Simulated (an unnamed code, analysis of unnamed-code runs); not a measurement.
# V_O-V_O (F2 centre) (+1) in a 80-atom cell of Al2O3 (R-3c)

How does the lattice of Al2O3 (R-3c) respond to V_O-V_O (F2 centre) at charge +1, and which states lie at the filling edge? The model is a cell of 80 host atoms with 2 O taken out.

Method: plane-wave PAW DFT, LDA; relaxation and single points of a defect supercell at fixed charge in a uniform background, in the unnamed code.

## (1) Set-up

The cell holds 78 atoms: 32 Al and 46 O. Its edges and angles: a = 10.183 Å, b = 10.183 Å, c = 10.183 Å, α = 55.3°, β = 55.3°, γ = 55.3°. It derives from Al2O3 (space group R-3c). Nearest the centre at fractional (0.451, 0.299, 0.875): Al12 at 1.50 Å, Al10 at 1.50 Å, O38 at 2.17 Å, Al51 at 2.29 Å, Al43 at 2.29 Å, O56 at 2.34 Å, O17 at 2.34 Å, O58 at 2.56 Å. The cell carries charge +1.

Coordinates:

```xyz
78
Lattice="4.7292 2.7304 8.5944 -4.7292 2.7304 8.5944 0.0000 -5.4609 8.5944" Properties=species:S:1:pos:R:3 pbc="T T T"
Al    0.0000    0.0000   10.9839
Al    0.0000    0.0000    4.5382
Al    0.0000    0.0000    8.3534
Al    0.0000    0.0000    1.9076
O    -0.9181    1.3652    7.5201
O    -0.7232   -1.4777    7.5201
O     1.6414    0.1125    7.5201
O     0.9181   -1.3652    5.3715
O    -1.6414   -0.1125    5.3715
Al    0.0000   -2.7304   15.2811
Al    0.0000   -2.7304    8.8354
Al    0.0000   -2.7304   12.6506
Al    0.0000   -2.7304    6.2048
O    -0.9181   -1.3652   11.8173
O     0.7232   -1.2527    9.6687
O    -0.7232   -4.2082   11.8173
O     1.6414   -2.6179   11.8173
O     0.9181   -4.0956    9.6687
O    -1.6414   -2.8430    9.6687
Al   -2.3646    1.3652   15.2811
Al   -2.3646    1.3652    8.8354
Al   -2.3646    1.3652   12.6506
Al   -2.3646    1.3652    6.2048
O    -3.2828    2.7304   11.8173
O    -1.6414    2.8430    9.6687
O    -3.0879   -0.1125   11.8173
O    -0.7232    1.4777   11.8173
O    -1.4465    0.0000    9.6687
O    -4.0060    1.2527    9.6687
Al   -2.3646   -1.3652   19.5783
Al   -2.3646   -1.3652   13.1325
Al   -2.3646   -1.3652   16.9478
Al   -2.3646   -1.3652   10.5020
O    -3.2828    0.0000   16.1145
O    -1.6414    0.1125   13.9659
O    -3.0879   -2.8430   16.1145
O    -0.7232   -1.2527   16.1145
O    -1.4465   -2.7304   13.9659
O    -4.0060   -1.4777   13.9659
Al    2.3646    1.3652   15.2811
Al    2.3646    1.3652    8.8354
Al    2.3646    1.3652   12.6506
Al    2.3646    1.3652    6.2048
O     1.4465    2.7304   11.8173
O     3.0879    2.8430    9.6687
O     1.6414   -0.1125   11.8173
O     4.0060    1.4777   11.8173
O     3.2828    0.0000    9.6687
O     0.7232    1.2527    9.6687
Al    2.3646   -1.3652   19.5783
Al    2.3646   -1.3652   13.1325
Al    2.3646   -1.3652   16.9478
Al    2.3646   -1.3652   10.5020
O     1.4465    0.0000   16.1145
O     3.0879    0.1125   13.9659
O     1.6414   -2.8430   16.1145
O     4.0060   -1.2527   16.1145
O     3.2828   -2.7304   13.9659
Al    0.0000    2.7304   19.5783
Al    0.0000    2.7304   13.1325
Al    0.0000    2.7304   16.9478
Al    0.0000    2.7304   10.5020
O    -0.9181    4.0956   16.1145
O     0.7232    4.2082   13.9659
O    -0.7232    1.2527   16.1145
O     1.6414    2.8430   16.1145
O     0.9181    1.3652   13.9659
O    -1.6414    2.6179   13.9659
Al    0.0000    0.0000   23.8755
Al    0.0000    0.0000   17.4297
Al    0.0000    0.0000   21.2450
Al    0.0000    0.0000   14.7992
O    -0.9181    1.3652   20.4117
O     0.7232    1.4777   18.2631
O    -0.7232   -1.4777   20.4117
O     1.6414    0.1125   20.4117
O     0.9181   -1.3652   18.2631
O    -1.6414   -0.1125   18.2631
```

Known beforehand: the electronic dielectric constant, (3.26, 3.26, 3.22), and the static one, (9.13, 9.13, 11.02), computed on the host (DFPT, PBEsol, on the LDA cell), and a cell off the functional's own equilibrium shifts the ionic part.

The cell's shortest repeat is 9.5 Å.

Spin is on, and the cell's moment is fixed at 1 μB.

## (2) Geometry, LDA

Random displacements of about 0.05 Å break the site symmetry at the start, so that the relaxation can reach a distorted minimum if there is one. Forces are taken at the zone centre alone. The cell holds 1 electron fewer than the neutral one, with a uniform background that keeps it neutral on the whole. The electron count is odd, so at least one spin is unpaired; this run locks the moment at 1 μB.

Contents of qp1_M1.relax_smeared/input.yaml:

```yaml
crystal:
  lattice:
    - [2.3646225, 1.36521545, 4.29719609]
    - [-2.3646225, 1.36521545, 4.29719609]
    - [0.0, -2.73043086, 4.2971961]
  atoms:
    - { symbol: Al, position: [0.85202445, 0.85202445, 0.85202445] }
    - { symbol: Al, position: [0.35202445, 0.35202445, 0.35202445] }
    - { symbol: Al, position: [0.64797555, 0.64797555, 0.64797555] }
    - { symbol: Al, position: [0.14797555, 0.14797555, 0.14797555] }
    - { symbol: O, position: [0.5558589, 0.9441411, 0.25] }
    - { symbol: O, position: [0.75, 0.4441411, 0.0558589] }
    - { symbol: O, position: [0.25, 0.5558589, 0.9441411] }
    - { symbol: O, position: [0.9441411, 0.25, 0.5558589] }
    - { symbol: O, position: [0.4441411, 0.0558589, 0.75] }
    - { symbol: O, position: [0.0558589, 0.75, 0.4441411] }
  supercell: [2, 2, 2]
  defects: [{ vacancy: 59 }, { vacancy: 5 }]
total_charge: 1
basis:
  ecutwfc: 420
  xc_grid: 2
hamiltonian:
  xc: lda
kpoints:
  mp_grid: { grid: [1, 1, 1] }
magnetization:
  spin_polarized: true
  initial_magnetization: 1
  spin_locking: { lock_magnetization: hard }
scf:
  occupations: { method: fermi_dirac, width: 0.01 }
  max_iter: 60
output:
  forces: true
  charged_corrections:
    epsilon: [3.26, 3.26, 3.22]
    static_epsilon: [9.13, 9.13, 11.02]
    defect_position: [0.451464, 0.298536, 0.875]
relax:
  f_tol: 0.01
  max_steps: 80
  random_displacement: { amplitude: 0.05, seed: 6578 }
checkpoint:
  write: "../qp1_M1.relax_smeared.run"
  compress: false
  write_wavefunctions: true
  write_every: 100000
```

Launch:

```sh
> dft run input.yaml --threads 4 --pin off --max-ram 14131MiB --backend cpu --events-out ev --progress --plain --runs-dir out
```

Numbers of over 12 decimals in the logs are rounded to 6 here.

What it wrote:

```text
[... repeated set-up lines and file paths are left out, and long positions are rounded to six places ...]
Engine: dft, aarch64-unknown-linux-gnu
Pseudopotentials: kind: paw
Pseudopotential: Al, paw, valence charge 3, recommended cutoff 420 eV (normal), Al.paw
Pseudopotential: O, paw, valence charge 6, recommended cutoff 420 eV (normal), O.paw
Functional definition: SPW92
  exchange = slater_x
  correlation = pw_c
Crystal: 78 atoms, lattice volume = 665.870 Å³
Basis set: ecut = 420 eV, 12965 PW (Γ), exchange–correlation on 144×144×144 points (8 copies of the dense FFT grid, shifted against one another)
Bands: 264, of which v1, the nominal top of the filled ones, is band 186 counted from 1 (185 counted from 0)
Symmetry: 1 space group operations
k-points: 1
Non-local potential: Al, projectors of the file, l = 0: 2, l = 1: 2, l = 2: 1
Non-local potential: O, projectors of the file, l = 0: 2, l = 1: 2, l = 2: 1
PAW form: soft (Blöchl's): semilocal exchange-correlation on the pseudo side does not see the compensation charge
PAW frozen core: Al, regenerated for the run's functional, and the local potential with it (the file was generated under x = pbe(κ = 0.804, μ = 0.219515), c = pbe(β = 0.066725))
PAW frozen core: O, regenerated for the run's functional, and the local potential with it (the file was generated under x = pbe(κ = 0.804, μ = 0.219515), c = pbe(β = 0.066725))
PAW one-centre angular grid: Al, 110 points (default); XC on 64 Gauss nodes
PAW one-centre angular grid: O, 110 points (default); XC on 64 Gauss nodes
Initial density: superposition of atomic densities (chi_scale 0.1, normalization cell, long waves kept (reshape's long-wave potential 0.34 eV rms))
Starting moments: Σ|m| = 1 μB on 78 of 78 sites
Initial wavefunctions: pseudopotential atomic-orbital guess
Functional: x = slater, c = lda
SCF iter   1: F=—  HF=-42119.321536 eV  |F-HF|=—  |Δ(HF+E_count)|=         —  Δρ=6.18e-2 (↑6.07e-2 ↓6.18e-2)  dr2=9.52e1  dr2_m=5.58e-2  M=1.000 μB ∫|m|=1.024 μB  β_m=0.30  ethr=3.10e-3  ⟨swp⟩=6.0  Hψ=2286  notcnv=0  defer=114
preconditioner: auto → Resta (q_TF=auto, 2.475 Å⁻¹)  ε∞=3.3  [insulator: Δε(μ)=2.020 eV  Ē_g=18.199 eV  σ=0.010 eV  W_gap=1.00  n_scr=168 (ndim 8)  ℏωp=27.7 eV  f_vac=0.000  D(μ)=0.00/eV (n_scr^D=0)  ε∞_Penn≈3.3]
spin=Collinear: Resta preconditioning applied to the charge; magnetization (m = ρ↑ − ρ↓) channel mixes plain (no charge-response kernel on spin).
SCF iter   2: F=—  HF=-42095.224568 eV  |F-HF|=—  |Δ(HF+E_count)|=    2.41e1  Δρ=2.94e-2 (↑2.87e-2 ↓2.94e-2)  dr2=2.24e1  dr2_m=2.82e-2  M=1.000 μB ∫|m|=1.021 μB  β_m=0.42  ethr=3.10e-3  ⟨swp⟩=2.0  Hψ=966  notcnv=0  defer=144
SCF iter   3: F=—  HF=-42088.292981 eV  |F-HF|=—  |Δ(HF+E_count)|=    6.93e0  Δρ=1.26e-2 (↑1.26e-2 ↓1.26e-2)  dr2=2.09e0  dr2_m=5.12e-3  M=1.000 μB ∫|m|=1.030 μB  β_m=0.69  ethr=3.10e-3  ⟨swp⟩=2.0  Hψ=852  notcnv=0  defer=144
SCF iter   4: F=—  HF=-42087.593869 eV  |F-HF|=—  |Δ(HF+E_count)|=   6.99e-1  Δρ=1.05e-3 (↑1.05e-3 ↓1.01e-3)  dr2=1.81e-2  dr2_m=7.28e-5  M=1.000 μB ∫|m|=1.055 μB  β_m=0.75  ethr=5.63e-4  ⟨swp⟩=2.5  Hψ=649  notcnv=0  defer=144
SCF iter   5: F=—  HF=-42087.594292 eV  |F-HF|=—  |Δ(HF+E_count)|=   4.23e-4  Δρ=4.56e-4 (↑4.56e-4 ↓4.53e-4)  dr2=3.71e-3  dr2_m=1.18e-5  M=1.000 μB ∫|m|=1.046 μB  β_m=0.74  ethr=4.89e-6  ⟨swp⟩=2.5  Hψ=763  notcnv=0  defer=144
SCF iter   6: F=—  HF=-42087.593799 eV  |F-HF|=—  |Δ(HF+E_count)|=   4.93e-4  Δρ=1.98e-4 (↑1.98e-4 ↓1.87e-4)  dr2=6.81e-4  dr2_m=2.28e-6  M=1.000 μB ∫|m|=1.046 μB  β_m=0.72  ethr=1.00e-6  ⟨swp⟩=2.0  Hψ=764  notcnv=0  defer=144
SCF iter   7: F=—  HF=-42087.594346 eV  |F-HF|=—  |Δ(HF+E_count)|=   5.48e-4  Δρ=6.52e-5 (↑6.52e-5 ↓6.44e-5)  dr2=8.62e-5  dr2_m=2.14e-7  M=1.000 μB ∫|m|=1.046 μB  β_m=0.83  ethr=1.83e-7  ⟨swp⟩=2.0  Hψ=669  notcnv=0  defer=144
SCF iter   8: F=—  HF=-42087.594343 eV  |F-HF|=—  |Δ(HF+E_count)|=   3.30e-6  Δρ=2.82e-5 (↑2.78e-5 ↓2.82e-5)  dr2=1.55e-5  dr2_m=3.16e-8  M=1.000 μB ∫|m|=1.046 μB  β_m=0.68  ethr=2.32e-8  ⟨swp⟩=2.0  Hψ=715  notcnv=0  defer=144
SCF iter   9: F=—  HF=-42087.594340 eV  |F-HF|=—  |Δ(HF+E_count)|=   3.16e-6  Δρ=4.42e-6 (↑4.42e-6 ↓3.57e-6)  dr2=2.56e-7  dr2_m=2.14e-8  M=1.000 μB ∫|m|=1.046 μB  β_m=0.84  ethr=6.74e-10  ⟨swp⟩=2.0  Hψ=1625  notcnv=0
SCF iter  10: F=-42087.594340 eV  HF=-42087.594340 eV  |F-HF|=2.75e-8  |Δ(HF+E_count)|=   1.76e-8  Δρ=1.37e-6 (↑1.30e-6 ↓1.37e-6)  dr2=3.48e-8  dr2_m=1.42e-10  M=1.000 μB ∫|m|=1.046 μB  ethr=6.89e-11  ⟨swp⟩=2.0  Hψ=907  notcnv=0
SCF 1 converged in 10 iterations: F = -42087.594340 eV  dr2 = 3.48e-8
  greatest PAW one-centre occupation: 0.858 electrons in one spin orbital (limit 2), on the O atom at site 37 (counted from 0), in its partial waves of l = 0
relax step   1: F+E_penalty+E_count = -42087.59433981 eV  Δ(F+E_penalty+E_count) = +0.000e0 eV  max|allowed force component| = 2.339e0 eV/Å  Δτ_max = 0.0000 Å  (10 SCF iters, dr2 threshold 2.50e-6 eV, accepted)
[... the SCF cycles and remarks between the steps are left out from here to the last step ...]
relax step   2: F+E_penalty+E_count = -42089.00261567 eV  Δ(F+E_penalty+E_count) = -1.408e0 eV  max|allowed force component| = 1.241e0 eV/Å  Δτ_max = 0.0467 Å  (6 SCF iters, dr2 threshold 1.00e-4 eV, accepted)
relax step   3: F+E_penalty+E_count = -42089.79740786 eV  Δ(F+E_penalty+E_count) = -7.948e-1 eV  max|allowed force component| = 1.359e-1 eV/Å  Δτ_max = 0.0561 Å  (6 SCF iters, dr2 threshold 9.63e-5 eV, accepted)
relax step   4: F+E_penalty+E_count = -42089.80444692 eV  Δ(F+E_penalty+E_count) = -7.039e-3 eV  max|allowed force component| = 4.133e-2 eV/Å  Δτ_max = 0.0125 Å  (5 SCF iters, dr2 threshold 1.15e-6 eV, accepted)
relax step   5: F+E_penalty+E_count = -42089.80497379 eV  Δ(F+E_penalty+E_count) = -5.269e-4 eV  max|allowed force component| = 9.107e-3 eV/Å  Δτ_max = 0.0044 Å  (5 SCF iters, dr2 threshold 1.07e-7 eV, accepted)
iter 1 solved again at ethr=1.05e-11 eV; its pass at ethr=3.10e-3 eV (dr2=3.88e-8 eV) is discarded
SCF iter   1: F=—  HF=-42089.804974 eV  |F-HF|=—  |Δ(HF+E_count)|=         —  Δρ=1.34e-6 (↑1.31e-6 ↓1.34e-6)  dr2=3.87e-8  dr2_m=9.53e-11  M=1.000 μB ∫|m|=1.046 μB  β_m=0.30  ethr=1.05e-11  ⟨swp⟩=1.0  Hψ=1468  notcnv=0  defer=148
SCF iter   2: F=-42089.804974 eV  HF=-42089.804974 eV  |F-HF|=5.20e-9  |Δ(HF+E_count)|=   7.63e-9  Δρ=6.12e-7 (↑5.90e-7 ↓6.12e-7)  dr2=1.00e-8  dr2_m=5.51e-11  M=1.000 μB ∫|m|=1.046 μB  ethr=1.04e-11  ⟨swp⟩=3.0  Hψ=1061  notcnv=0
SCF 6 converged in 2 iterations: F = -42089.804974 eV  dr2 = 1.00e-8
relax step   6: F+E_penalty+E_count = -42089.80497380 eV  Δ(F+E_penalty+E_count) = -1.671e-8 eV  max|allowed force component| = 9.103e-3 eV/Å  Δτ_max = 0.0000 Å  (2 SCF iters, accepted)
NSCF: frozen V_eff on 1 k-points
the band table was solved once a step of the walk had ended and its energy, with any forces and stress, was formed, with the checks that follow a solve (2589 applications of the Hamiltonian). They found nothing against the state; [...]
SCF converged after 2 iterations
Magnetization: 1.0000 μB (186.0000 up, 185.0000 down)
Absolute magnetization: 1.0505 μB (∫|ρ↑−ρ↓|, with the PAW one-centre terms)
Spin contamination: 0.0025 ħ² per cell (⟨S²⟩ above its minimum at these occupations)
Per-site moments (μB) at R_I (Å): [(-3.427479534620741e-5, 0.760073), (0.013874, 0.754343), (-3.44223586913129e-5, 0.760054), [... 75 left out ...]
Free energy (F): -42089.804974 eV
Harris-Foulkes:  -42089.804974 eV  (|F-HF|=5.20e-9)
Internal energy: -42089.804974 eV  (E = F + TS)
E sigma→0 (E₀):  -42089.804974 eV
Fermi energy:    10.753971 (↑ 11.990006, ↓ 10.190467) eV
--- Per-component energies (eV) ---
  E_band       = 412.259834
  E_kinetic    = 9064.583235
  E_local      = -15942.946498  (includes V_loc(G=0)·N_el)
  E_nonlocal   = 2612.389616
  E_hartree    = 5940.469563
  E_xc         = -4680.619103
  E_vxc        = -5340.207679  (∫ρ·V_xc dr)
  E_paw        = -20990.701531  (= ΣΔE_a)
  E_vpaw       = -1862.619015  (= ΣTr[D̂ρ^β])
  E_aug_tail   = 0.118892  (compensation charges beyond the density's cutoff)
  E_ewald      = -18099.340465
  E_core_change = 6.241317  (= ΣΔE_core)
  E_smearing   = -0.000000  (= −TS)
  E_closure    = -0.000000  (closes the sum)
  E_deformation_potential = 18.816540  (in the stress; not in F)
  Σ components = -42089.804974   (vs F -42089.804974, Δ=0.00e0)
--- Forces (eV/Å), atoms counted from 1 ---
  atom   1  Al     0.00142261     0.00170190    -0.00133232
  atom   2  Al     0.00325655     0.00910307     0.00231407
  [... 7 atoms left out ...]
  atom  10  Al     0.00566084    -0.00027402    -0.00669015
  [... 1 atom left out ...]
  atom  12  Al     0.00452666    -0.00437234     0.00717948
  [... 4 atoms left out ...]
  atom  17  O      0.00033712    -0.00090316    -0.00075571
  [... 20 atoms left out ...]
  atom  38  O      0.00234144     0.00114826    -0.00192198
  [... 4 atoms left out ...]
  atom  43  Al    -0.00761123    -0.00007111    -0.00482271
  [... 7 atoms left out ...]
  atom  51  Al    -0.00321600    -0.00156263     0.00293069
  [... 4 atoms left out ...]
  atom  56  O      0.00264377     0.00334224     0.00357603
  [... 1 atom left out ...]
  atom  58  O      0.00286562     0.00169749    -0.00051996
  [... 13 atoms left out ...]
  atom  72  Al     0.00023711    -0.00467530     0.00012984
  [... 6 atoms left out ...]
  max |Σ_I F_I| component: 1.97e-5 eV/Å
--- Charged-cell corrections in eV (Makov–Payne, q = +1.000 e, ε = [9.130, 9.130, 11.020]) ---
  F (periodic)     = -42089.804974  (uncorrected; the corrections below are reported, never added to it)
  E_corr1          = +0.244971  (monopole, q²α_M/2ε̄L, of the cell on which ε is isotropic)
  F Makov-Payne    = -42089.560003  (F + E_corr1; no measured alignment; for a localised charge, not one spread in a band: unchecked)
  no potential alignment in this run, which stands beside a crystal: run the host's input off dft write-host-input, and read the two finished runs by dft place-levels (neither reads a slab, a wire or a sheet, whose cell leaves a vacuum)
--- Band table (eV) ---
  k-point 0 ↑: bands = ["-11.6740", "-10.7125", "-10.6340", "-10.5401", [... 256 left out ...] "20.2954", "20.3707", "20.4025", "20.4375"]
  k-point 0 ↓: bands = ["-11.6671", "-10.7016", "-10.6266", "-10.5297", [... 256 left out ...] "20.3106", "20.3831", "20.4129", "20.4700"]
--- Relaxed structure (6 steps of the walk, 6 accepted, 0 SCFs on fresh bases) ---
  F+E_penalty+E_count = -42089.80497380 eV   max|allowed force component| = 9.103e-3 eV/Å
  atoms:
    - { symbol: Al, position: [0.425461, 0.427428, 0.424917] }
    - { symbol: Al, position: [0.167414, 0.173905, 0.181622] }
    [... 7 atoms left out ...]
    - { symbol: Al, position: [0.425534, 0.430913, 0.924836] }
    [... 1 atom left out ...]
    - { symbol: Al, position: [0.319480, 0.324855, 0.824111] }
    [... 4 atoms left out ...]
    - { symbol: O, position: [0.470413, 0.126770, 0.778938] }
    [... 20 atoms left out ...]
    - { symbol: O, position: [0.224609, 0.525757, 0.874511] }
    [... 4 atoms left out ...]
    - { symbol: Al, position: [0.577214, 0.075040, 0.071685] }
    [... 7 atoms left out ...]
    - { symbol: Al, position: [0.675248, 0.173257, 0.677369] }
    [... 4 atoms left out ...]
    - { symbol: O, position: [0.623575, 0.279936, 0.970083] }
    [... 1 atom left out ...]
    - { symbol: O, position: [0.721583, 0.028771, 0.874522] }
    [... 13 atoms left out ...]
    - { symbol: Al, position: [0.576438, 0.582847, 0.567454] }
    [... 6 atoms left out ...]
```

Run time: 42 s. Hardware: 4 threads of Arm Neoverse V1, shared host; peak memory 1.3 GiB; 2.7 min of CPU time.

The steps of the relaxation:

| step | energy less that of the first step (eV) | largest force component (eV/Å) |
| --- | --- | --- |
| 1 | 0.0000 | 2.3393 |
| 2 | -1.4083 | 1.2412 |
| 3 | -2.2031 | 0.1359 |
| 4 | -2.2101 | 0.0413 |
| 5 | -2.2106 | 0.0091 |
| 6 | -2.2106 | 0.0091 |

The atoms that moved most (Å, from the sites as typed, ahead of the random displacement, the mean shift of all atoms taken out):

| atom | dx | dy | dz | length |
| --- | --- | --- | --- | --- |
| Al2 | -0.023 | -0.064 | -0.043 | 0.080 |
| Al72 | -0.023 | 0.063 | 0.042 | 0.079 |
| Al10 | -0.018 | 0.015 | 0.029 | 0.037 |
| Al12 | -0.018 | -0.014 | -0.029 | 0.037 |
| O7 | -0.017 | 0.021 | -0.023 | 0.035 |
| O46 | -0.017 | -0.021 | 0.023 | 0.035 |
| Al43 | 0.018 | 0.021 | 0.018 | 0.033 |
| O5 | 0.020 | -0.008 | -0.024 | 0.032 |

The largest force component ends at 0.0091 eV/Å, within the tolerance of 0.01 eV/Å. The energy fell by 2.21 eV, counted from the randomly displaced start.

Neighbours of the ideal centre at the end:

| atom | distance (Å) |
| --- | --- |
| Al10 | 1.538 |
| Al12 | 1.540 |
| O38 | 2.147 |
| Al43 | 2.291 |
| Al51 | 2.295 |
| O56 | 2.321 |
| O17 | 2.324 |
| O58 | 2.553 |

(Continued in part 2 of 2.)

[Logs are printed without paths, hosts, clocks, repeated set-up lines and the standing remarks that a program may print on its own settings, such as how far it seeks lower states.]

[Hosts, paths, dates, database ids (printed as entryN), source tags and the programs' standing remarks are cut or masked in the printed files.]

[A defect's name tells the site on which it was built; relaxed atoms can leave that site.]

[For some hosts the program warned that the k-mesh of the response run may be too coarse for force constants and the static dielectric constant; such warnings are not shown here.]
